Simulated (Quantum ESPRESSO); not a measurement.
# ZnS (F-43m): functionals and potentials for phonons, part 3 of 4

How much do the vibrations of ZnS (F-43m) move from one level of theory to another?

Quantum ESPRESSO 7.5; DFT LDA, scalar-relativistic, plane waves, PseudoDojo norm-conserving pseudopotentials.

So far, mean static dielectric tensor (ions relaxed, fixed cell): step 6 (zone-centre analysis) 9.02.

The database entry behind the starting cell differs from later determinations by our own check (about 0.1 % short), so it need not match the best structure at ambient conditions.

## 10. Zone-centre response, PBE, PseudoDojo NC

Level of this step: DFT PBE, scalar-relativistic, plane waves, PseudoDojo norm-conserving pseudopotentials (Quantum ESPRESSO).

It starts from a fresh copy of the ground state of step 9.

ph.in reads:

```
phonons
&INPUTPH
  prefix = 'x'
  outdir = './tmp'
  fildyn = 'g.dyn'
  tr2_ph = 1.0d-18
  epsil  = .true.
/
0.000000000000 0.000000000000 0.000000000000
```

Launch:

```console
$ OMP_NUM_THREADS=1 mpirun -n 4 ph.x -nk 4 -in ph.in > ph.out
```

What it wrote:

```text
[banners, grids, parts of the stress and lines that vanish by symmetry left out]
[banner, memory and clock lines left out]
Program PHONON v.7.5

[...]
Exchange-correlation= PBE
                           (   1   4   3   4   0   0   0)
[...]
kinetic-energy cut-off    =      84.0000  Ry
     charge density cut-off    =     336.0000  Ry
     convergence threshold     =      1.0E-18
[...]
Exchange-correlation= PBE
                           (   1   4   3   4   0   0   0)
[...]
q = (   0.0000000   0.0000000   0.0000000 )
     25 Sym.Ops. (with q -> -q+G )
     G cutoff =  451.0573  (  28475 G-vectors)     FFT grid: ( 45, 45, 45)
     number of k points=    29
[...]
Mode symmetry, T_d (-43m)  point group:
[...]
Dielectric constant
[...]
End of electric fields calculation
          Dielectric constant in cartesian axis
          (       6.089186290       0.000000000       0.000000000 )
[...]
Ey  (       -0.00000        2.03427        0.00000 )
      Ez  (       -0.00000       -0.00000        2.03427 )
           atom    2  S     Mean Z*:       -2.04870
      Ex  (       -2.04870       -0.00000        0.00000 )
      Ey  (        0.00000       -2.04870       -0.00000 )
      Ez  (        0.00000        0.00000       -2.04870 )
          Effective charges Sum: Mean:       -0.01444
[...]
Effective charges (d Force / dE) in cartesian axis with asr applied:
           atom    1  Zn    Mean Z*:        2.04149
[...]
atom    2  S     Mean Z*:       -2.04149
[...]
q = (    0.000000000   0.000000000   0.000000000 )
[...]
freq (    1) =      -0.084968 [THz] =      -2.834242 [cm-1]
     freq (    2) =      -0.084968 [THz] =      -2.834242 [cm-1]
     freq (    3) =      -0.084968 [THz] =      -2.834242 [cm-1]
     freq (    4) =       7.779650 [THz] =     259.501192 [cm-1]
     freq (    5) =       7.779650 [THz] =     259.501192 [cm-1]
     freq (    6) =       7.779650 [THz] =     259.501192 [cm-1]
[...]
Mode symmetry, T_d (-43m)  point group:
     freq (   1-   3) =         -2.8  [cm-1]   --> T_2  G_15 P_4   I+R
     freq (   4-   6) =        259.5  [cm-1]   --> T_2  G_15 P_4   I+R
```

The job ended after 14 min (4 MPI ranks of Intel Xeon at 2.50GHz (Skylake/Cascade Lake), shared host; 47 min of CPU time).

Numbers from this step:

```
miss of the charge sum rule                                       : 0.01443 e
largest acoustic frequency at the zone centre before the sum rule : -2.83 cm⁻¹
highest optical zone-centre mode (no LO-TO term)                  : 259.5 cm⁻¹
lowest optical zone-centre mode                                   : 259.5 cm⁻¹
mean high-frequency dielectric constant                           : 6.089
largest Born charge in size (third of the trace)                  : 2.049 e
```

Born charge (rows field, columns displacement), before the sum rule (e), principal values of the symmetric part by kind of site:

```csv
atom,atoms with these values,low,middle,high,mean
Zn1,1,2.03,2.03,2.03,2.03
S2,1,-2.05,-2.05,-2.05,-2.05
```

In full for Zn1:

```
2.03 0.00 0.00
0.00 2.03 0.00
0.00 0.00 2.03
```

The acoustic modes at Γ come out as far as 2.8 cm⁻¹ from zero, where they should vanish, a small numerical error; the Born charges miss their sum rule by 0.014 e, which is good.

## 11. Zone-centre analysis, PBE, PseudoDojo NC

dynmat.in reads:

```
&INPUT
  fildyn = 'g.dyn'
  asr    = 'simple'
  fileig = 'dynmat.eig'
  lperm  = .true.
/
```

Launch:

```console
$ dynmat.x -in dynmat.in > dynmat.out
```

What it wrote:

```text
[banners, grids, parts of the stress and lines that vanish by symmetry left out]
[banner, memory and clock lines left out]
Program DYNMAT v.7.5

     Reading Dynamical Matrix from file g.dyn
     ...Force constants read
     ...epsilon and Z* read
     A direction for q was not specified:TO-LO splitting will be absent

     Polarizability (A^3 units)
     multiply by 0.370865 for Clausius-Mossotti correction
        16.372128   -0.000000    0.000000
         0.000000   16.372128    0.000000
[...]
IR activities are in (D/A)^2/amu units

# mode   [cm-1]    [THz]      IR
    1     -0.00   -0.0000    0.0000
    2     -0.00   -0.0000    0.0000
    3     -0.00   -0.0000    0.0000
    4    259.51    7.7800    4.4698
    5    259.51    7.7800    4.4698
    6    259.51    7.7800    4.4698

Electronic dielectric permittivity tensor (relative, adimensional)
[...]
... with zone-center polar mode contributions
[...]
0.000000    9.590705    0.000000
         0.000000    0.000000    9.590705
```

The job ended after 0.99 s (1 thread).

Numbers from this step:

```
mean static dielectric constant : 9.591
```

Unit eigenvectors of the mass-weighted matrix after the sum rule; no LO-TO term. The modes at Γ (shares of kinetic energy by element, %):

```csv
mode,frequency (cm⁻¹),symmetry,Zn %,S %
1,0.0,acoustic,67,33
2,0.0,acoustic,67,33
3,0.0,acoustic,67,33
4,259.5,T2,33,67
5,259.5,T2,33,67
6,259.5,T2,33,67
```

With PBE and PseudoDojo NC the highest optical mode lies at 260 cm⁻¹, -10.9 % from the first level, in a cell 8.8 % larger.

## 12. A frozen mode, PBE, PseudoDojo NC

The atoms are moved along one mode, by 0.015 Å at most in any Cartesian component, and the restoring forces give its frequency without the response code: a check of the response kernel of this functional.

frozen.in reads:

```
&CONTROL
  calculation = 'scf'
  prefix      = 'x'
  outdir      = './tmp'
  pseudo_dir  = './pseudo'
  tprnfor     = .true.
/
&SYSTEM
  ibrav       = 0
  nat         = 2
  ntyp        = 2
  ecutwfc     = 84.0
  occupations = 'fixed'
  nbnd        = 15
/
&ELECTRONS
  conv_thr         = 1.0d-11
  mixing_beta      = 0.7
  electron_maxstep = 100
/
ATOMIC_SPECIES
 Zn     65.3800  Zn.upf
 S      32.0600  S.upf
CELL_PARAMETERS angstrom
     0.000000000    2.724032093    2.724032093
     2.724032093    0.000000000    2.724032093
     2.724032093    2.724032093    0.000000000
ATOMIC_POSITIONS crystal
 Zn     0.248649855   0.251350145   0.248649855
 S      0.002753272  -0.002753272   0.002753272
K_POINTS automatic
 8 8 8 0 0 0
```

Launch:

```console
$ OMP_NUM_THREADS=1 mpirun -n 4 pw.x -nk 4 -in frozen.in > frozen.out
```

What it wrote:

```text
[banners, grids, parts of the stress and lines that vanish by symmetry left out]
[banner, memory and clock lines left out]
Program PWSCF v.7.5

     Message from routine setup:
     using ibrav=0 with symmetry is DISCOURAGED, use correct ibrav instead

     G-vector sticks info

     bravais-lattice index     =            0
     lattice parameter (alat)  =       7.2799  a.u.
     unit-cell volume          =     272.8119 (a.u.)^3
     number of atoms/cell      =            2
     number of atomic types    =            2
     number of electrons       =        26.00
     number of Kohn-Sham states=           15
     kinetic-energy cutoff     =      84.0000  Ry
     charge density cutoff     =     336.0000  Ry
     scf convergence threshold =      1.0E-11
     mixing beta               =       0.7000
     number of iterations used =            8  plain     mixing
     Exchange-correlation= PBE
                           (   1   4   3   4   0   0   0)

     celldm(1)=   7.279911  celldm(2)=   0.000000  celldm(3)=   0.000000
     celldm(4)=   0.000000  celldm(5)=   0.000000  celldm(6)=   0.000000

     crystal axes: (cart. coord. in units of alat)
               a(1) = (   0.000000   0.707107   0.707107 )
               a(2) = (   0.707107   0.000000   0.707107 )
               a(3) = (   0.707107   0.707107   0.000000 )

     reciprocal axes: (cart. coord. in units 2 pi/alat)
               b(1) = ( -0.707107  0.707107  0.707107 )
               b(2) = (  0.707107 -0.707107  0.707107 )
               b(3) = (  0.707107  0.707107 -0.707107 )

     PseudoPot. # 1 for Zn read from file:
     ./pseudo/Zn.upf
     Pseudo is Norm-conserving + core correction, Zval = 20.0
     Using radial grid of 1326 points,  6 beta functions with:
                l(1) =   0
                l(2) =   0
                l(3) =   1
                l(4) =   1
                l(5) =   2
                l(6) =   2

     PseudoPot. # 2 for S  read from file:
     ./pseudo/S.upf
     Pseudo is Norm-conserving + core correction, Zval =  6.0
     Using radial grid of 1148 points,  6 beta functions with:
                l(1) =   0
                l(2) =   0
                l(3) =   1
                l(4) =   1
                l(5) =   2
                l(6) =   2

     atomic species   valence    mass     pseudopotential
     Zn               20.00    65.38000     Zn( 1.00)
     S                 6.00    32.06000     S ( 1.00)

      4 Sym. Ops. (no inversion) found

   Cartesian axes

     site n.     atom                  positions (alat units)
         1        Zn     tau(   1) = (   0.3535534   0.3516440   0.3535534  )
         2        S      tau(   2) = (   0.0000000   0.0038937   0.0000000  )

     number of k points=    95
                       cart. coord. in units 2pi/alat
        k(    1) = (   0.0000000   0.0000000   0.0000000), wk =   0.0039062
        k(    2) = (   0.0883883   0.0883883  -0.0883883), wk =   0.0156250
        k(    3) = (   0.1767767   0.1767767  -0.1767767), wk =   0.0156250
        [... further k-points left out ...]

     Dense  grid:    28475 G-vectors     FFT dimensions: (  45,  45,  45)

     Initial potential from superposition of free atoms

     starting charge      25.9998, renormalised to      26.0000
     Starting wfcs are   14 randomized atomic wfcs +    1 random wfcs

     per-process dynamical memory:    43.8 Mb

     Self-consistent Calculation

     iteration #  1     ecut=    84.00 Ry     beta= 0.70
     Davidson diagonalization with overlap
     ethr =  1.00E-02,  avg # of iterations =  4.8

     Threshold (ethr) on eigenvalues was too large:
     Diagonalizing with lowered threshold

     Davidson diagonalization with overlap
     ethr =  3.93E-04,  avg # of iterations =  1.7

     total energy              =    -440.17216381 Ry
     estimated scf accuracy    <       0.09941457 Ry

     iteration #  2     ecut=    84.00 Ry     beta= 0.70
     Davidson diagonalization with overlap
     ethr =  3.82E-04,  avg # of iterations =  2.2

     total energy              =    -440.20138877 Ry
     estimated scf accuracy    <       0.04683377 Ry

     iteration #  3     ecut=    84.00 Ry     beta= 0.70
     Davidson diagonalization with overlap
     ethr =  1.80E-04,  avg # of iterations =  2.1

     total energy              =    -440.21103548 Ry
     estimated scf accuracy    <       0.00053966 Ry

     iteration #  4     ecut=    84.00 Ry     beta= 0.70
     Davidson diagonalization with overlap
     ethr =  2.08E-06,  avg # of iterations =  4.6

     total energy              =    -440.21112160 Ry
     estimated scf accuracy    <       0.00004785 Ry

     iteration #  5     ecut=    84.00 Ry     beta= 0.70
     Davidson diagonalization with overlap
     ethr =  1.84E-07,  avg # of iterations =  2.0

     total energy              =    -440.21112674 Ry
     estimated scf accuracy    <       0.00000238 Ry

     iteration #  6     ecut=    84.00 Ry     beta= 0.70
     Davidson diagonalization with overlap
     ethr =  9.15E-09,  avg # of iterations =  2.1

     total energy              =    -440.21112764 Ry
     estimated scf accuracy    <       0.00000012 Ry

     iteration #  7     ecut=    84.00 Ry     beta= 0.70
     Davidson diagonalization with overlap
     ethr =  4.62E-10,  avg # of iterations =  2.4

     total energy              =    -440.21112768 Ry
     estimated scf accuracy    <          5.9E-09 Ry

     iteration #  8     ecut=    84.00 Ry     beta= 0.70
     Davidson diagonalization with overlap
     ethr =  2.28E-11,  avg # of iterations =  3.0

     total energy              =    -440.21112768 Ry
     estimated scf accuracy    <          4.0E-09 Ry

     iteration #  9     ecut=    84.00 Ry     beta= 0.70
     Davidson diagonalization with overlap
     ethr =  1.53E-11,  avg # of iterations =  2.0

     total energy              =    -440.21112768 Ry
     estimated scf accuracy    <          2.5E-11 Ry

     iteration # 10     ecut=    84.00 Ry     beta= 0.70
     Davidson diagonalization with overlap
     ethr =  1.00E-13,  avg # of iterations =  3.2

     End of self-consistent calculation

          k = 0.0000 0.0000 0.0000 (  3527 PWs)   bands (ev):

  -117.8860 -72.0467 -72.0462 -72.0459  -6.0160   0.6925   0.7092   0.7261
     1.1761   1.1764   6.9324   6.9546   6.9736   8.9622  13.3470

          k = 0.0884 0.0884-0.0884 (  3569 PWs)   bands (ev):

  -117.8860 -72.0467 -72.0463 -72.0459  -5.9048   0.7125   0.7192   0.7381
     1.1748   1.1754   5.8706   6.7914   6.8255   9.7825  13.2340

     [... levels at further k-points left out ...]

     highest occupied, lowest unoccupied level (ev):     6.9736    8.9622

!    total energy              =    -440.21112768 Ry
     estimated scf accuracy    <          5.5E-12 Ry

     The total energy is the sum of the following terms:
     one-electron contribution =    -361.89656250 Ry
     hartree contribution      =     185.79020092 Ry
     xc contribution           =     -51.24839746 Ry
     ewald contribution        =    -212.85636864 Ry

     convergence has been achieved in  10 iterations

     Forces acting on atoms (cartesian axes, Ry/au):

     atom    1 type  1   force =    -0.00000000    0.00463046    0.00000000
     atom    2 type  2   force =     0.00000000   -0.00463046   -0.00000000

     Total force =     0.006548     Total SCF correction =     0.000000

     XML data file, charge density, pseudopotentials, collected wavefunctions
```

Run time: 2 min. Hardware: 4 MPI ranks; 6 min of CPU time.

Read from the output:

```
gap on the k-mesh              : 1.989 eV
frequency from the forces      : 259.5 cm⁻¹
frequency from linear response : 259.5 cm⁻¹
```

The forces give 259.5 cm⁻¹ against 259.5 cm⁻¹ from linear response after the sum rule.

## 13. The LO-TO splitting (0 0 1)

dynmat.in reads:

```
&INPUT
  fildyn = 'g.dyn'
  asr    = 'simple'
  fileig = 'dynmat.eig'
  q(1)   = 0.0
  q(2)   = 0.0
  q(3)   = 1.0
/
```

Launch:

```console
$ dynmat.x -in dynmat.in > dynmat.out
```

What it wrote:

```text
[banner, memory and clock lines left out]
Program DYNMAT v.7.5

     Reading Dynamical Matrix from file g.dyn
     ...Force constants read
     ...epsilon and Z* read

     Polarizability (A^3 units)
     multiply by 0.370865 for Clausius-Mossotti correction
        16.372128   -0.000000    0.000000
         0.000000   16.372128    0.000000
         0.000000    0.000000   16.372128

     IR activities are in (D/A)^2/amu units

# mode   [cm-1]    [THz]      IR
    1     -0.00   -0.0000    0.0000
    2     -0.00   -0.0000    0.0000
    3      0.00    0.0000    0.0000
    4    259.51    7.7800    4.4698
    5    259.51    7.7800    4.4698
    6    325.69    9.7640    4.4698
```

It took 1 s on 1 thread.

Numbers from this step:

```
highest mode moved by the LO-TO term : 325.7 cm⁻¹
```

Zone-centre frequencies as printed; negative means imaginary. Modes:

```csv
mode,frequency (cm⁻¹)
1,0
2,0
3,0
4,259.5
5,259.5
6,325.7
```

The field moves one mode, from 260 to 326 cm⁻¹; the others stay.

## 14. Relaxing the cell and atoms, PBEsol, PseudoDojo NC

The potential files change with the level, under the same file names as before.

This step: DFT PBEsol, scalar-relativistic, plane waves, PseudoDojo norm-conserving pseudopotentials (Quantum ESPRESSO 7.5).

relax.in reads:

```
&CONTROL
  calculation   = 'vc-relax'
  prefix        = 'x'
  outdir        = './tmp'
  pseudo_dir    = './pseudo'
  tprnfor       = .true.
  tstress       = .true.
  forc_conv_thr = 2.0d-05
  etot_conv_thr = 1.0d-07
  nstep         = 40
/
&SYSTEM
  ibrav       = 0
  nat         = 2
  ntyp        = 2
  ecutwfc     = 101
  occupations = 'fixed'
  nbnd        = 15
/
&ELECTRONS
  conv_thr         = 1.0d-11
  mixing_beta      = 0.7
  electron_maxstep = 100
/
&IONS
/
&CELL
  press_conv_thr = 0.2
/
ATOMIC_SPECIES
 Zn     65.3800  Zn.upf
 S      32.0600  S.upf
CELL_PARAMETERS angstrom
     0.000000000    2.648769943    2.648769943
     2.648769943    0.000000000    2.648769943
     2.648769943    2.648769943    0.000000000
ATOMIC_POSITIONS crystal
 Zn     0.250000000   0.250000000   0.250000000
 S      0.000000000   0.000000000   0.000000000
K_POINTS automatic
 8 8 8 0 0 0
```

Launch:

```console
$ OMP_NUM_THREADS=1 mpirun -n 4 pw.x -nk 4 -in relax.in > relax.out
```

What it wrote:

```text
[banners, grids, parts of the stress and lines that vanish by symmetry left out]
[banner, memory and clock lines left out]
Program PWSCF v.7.5

[...]
kinetic-energy cutoff     =     101.0000  Ry
     charge density cutoff     =     404.0000  Ry
     scf convergence threshold =      1.0E-11
[...]
energy convergence thresh.=      1.0E-07
     force convergence thresh. =      2.0E-05
     press convergence thresh. =      2.0E-01
     Exchange-correlation= PBESOL
                           (   1   4  10   8   0   0   0)
[...]
24 Sym. Ops. (no inversion) found
[...]
number of k points=    29
[...]
End of self-consistent calculation
[...]
highest occupied, lowest unoccupied level (ev):     8.1031   10.3352
!    total energy              =    -439.98566978 Ry
[...]
convergence has been achieved in  10 iterations
[...]
kinetic-energy cutoff     =     101.0000  Ry
     charge density cutoff     =     404.0000  Ry
     scf convergence threshold =      1.0E-13
[...]
press convergence thresh. =      2.0E-01
     Exchange-correlation= PBESOL
                           (   1   4  10   8   0   0   0)
[...]
24 Sym. Ops. (no inversion) found
[...]
number of k points=    29
[...]
End of self-consistent calculation
[...]
highest occupied, lowest unoccupied level (ev):     7.5792    9.6625
!    total energy              =    -439.98650190 Ry
[...]
convergence has been achieved in  13 iterations
[...]
atom    1 type  1   force =    -0.00000000    0.00000000    0.00000000
     atom    2 type  2   force =     0.00000000   -0.00000000   -0.00000000
     Total force =     0.000000     Total SCF correction =     0.000000
[...]
total   stress  (Ry/bohr**3)                   (kbar)     P=        0.00
[...]
XML data file, charge density, pseudopotentials, collected wavefunctions
```

It took 3.1 min on 4 MPI ranks.

The steps of the relaxation:

```csv
step,energy less that of the first step (eV),largest force (eV/Å),pressure (GPa),volume (Å³)
1,0.0000,0.0000,2.88,37.17
2,-0.0076,0.0000,1.60,37.72
3,-0.0112,0.0000,0.29,38.32
4,-0.0113,0.0000,0.01,38.46
5,-0.0113,0.0000,0.00,38.47
6,-0.0113,0.0000,0.00,38.47
```

```csv
"conventional cell, symmetrised",before,after,change
a (Å),5.298,5.359,+1.2 %
b (Å),5.298,5.359,+1.2 %
c (Å),5.298,5.359,+1.2 %
volume (Å³/atom),18.58,19.23,+3.5 %
```

Final coordinates:

```
CELL_PARAMETERS angstrom
0.00000 2.67930 2.67930
2.67930 0.00000 2.67930
2.67930 2.67930 0.00000
ATOMIC_POSITIONS crystal
Zn 0.25000 0.25000 0.25000
S 0.00000 0.00000 0.00000
```

Read from the output:

- volume per atom: 19.23 Å³
- pressure: 0 GPa
- gap on the k-mesh: 2.083 eV

The volume changes by +3.5 % from the cell with which this run began.

## 15. Ground state, PBEsol, PseudoDojo NC

scf.in reads:

```
&CONTROL
  calculation = 'scf'
  prefix      = 'x'
  outdir      = './tmp'
  pseudo_dir  = './pseudo'
  tprnfor     = .true.
  tstress     = .true.
/
&SYSTEM
  ibrav       = 0
  nat         = 2
  ntyp        = 2
  ecutwfc     = 84.0
  occupations = 'fixed'
  nbnd        = 15
/
&ELECTRONS
  conv_thr         = 1.0d-12
  mixing_beta      = 0.7
  electron_maxstep = 100
/
ATOMIC_SPECIES
 Zn     65.3800  Zn.upf
 S      32.0600  S.upf
CELL_PARAMETERS angstrom
     0.000000000    2.679300948    2.679300948
     2.679300948    0.000000000    2.679300948
     2.679300948    2.679300948    0.000000000
ATOMIC_POSITIONS crystal
 Zn     0.250000000   0.250000000   0.250000000
 S      0.000000000   0.000000000   0.000000000
K_POINTS automatic
 8 8 8 0 0 0
```

Launch:

```console
$ OMP_NUM_THREADS=1 mpirun -n 4 pw.x -nk 4 -in scf.in > scf.out
```

What it wrote:

```text
[banners, grids, parts of the stress and lines that vanish by symmetry left out]
[banner, memory and clock lines left out]
Program PWSCF v.7.5

[...]
kinetic-energy cutoff     =      84.0000  Ry
     charge density cutoff     =     336.0000  Ry
     scf convergence threshold =      1.0E-12
[...]
Exchange-correlation= PBESOL
                           (   1   4  10   8   0   0   0)
[...]
24 Sym. Ops. (no inversion) found
[...]
number of k points=    29
[...]
End of self-consistent calculation
[...]
highest occupied, lowest unoccupied level (ev):     7.5792    9.6626
!    total energy              =    -439.98648592 Ry
[...]
convergence has been achieved in  10 iterations
[...]
atom    1 type  1   force =    -0.00000000   -0.00000000    0.00000000
     atom    2 type  2   force =     0.00000000   -0.00000000   -0.00000000
     Total force =     0.000000     Total SCF correction =     0.000000
[...]
total   stress  (Ry/bohr**3)                   (kbar)     P=       -0.01
[...]
XML data file, charge density, pseudopotentials, collected wavefunctions
```

Run time: 33 s. Hardware: 4 MPI ranks.

Read from the output:

```
pressure : -0.001 GPa
```

(Continued in part 4 of 4.)

[Host names and launcher messages were left out of these logs when they were recorded.]

[Logs are printed without paths, hosts, clocks, repeated set-up lines and the standing remarks that a program may print on its own settings, such as how far it seeks lower states.]

[Hosts, paths, dates, database ids (printed as entryN), source tags and the programs' standing remarks are cut or masked in the printed files.]
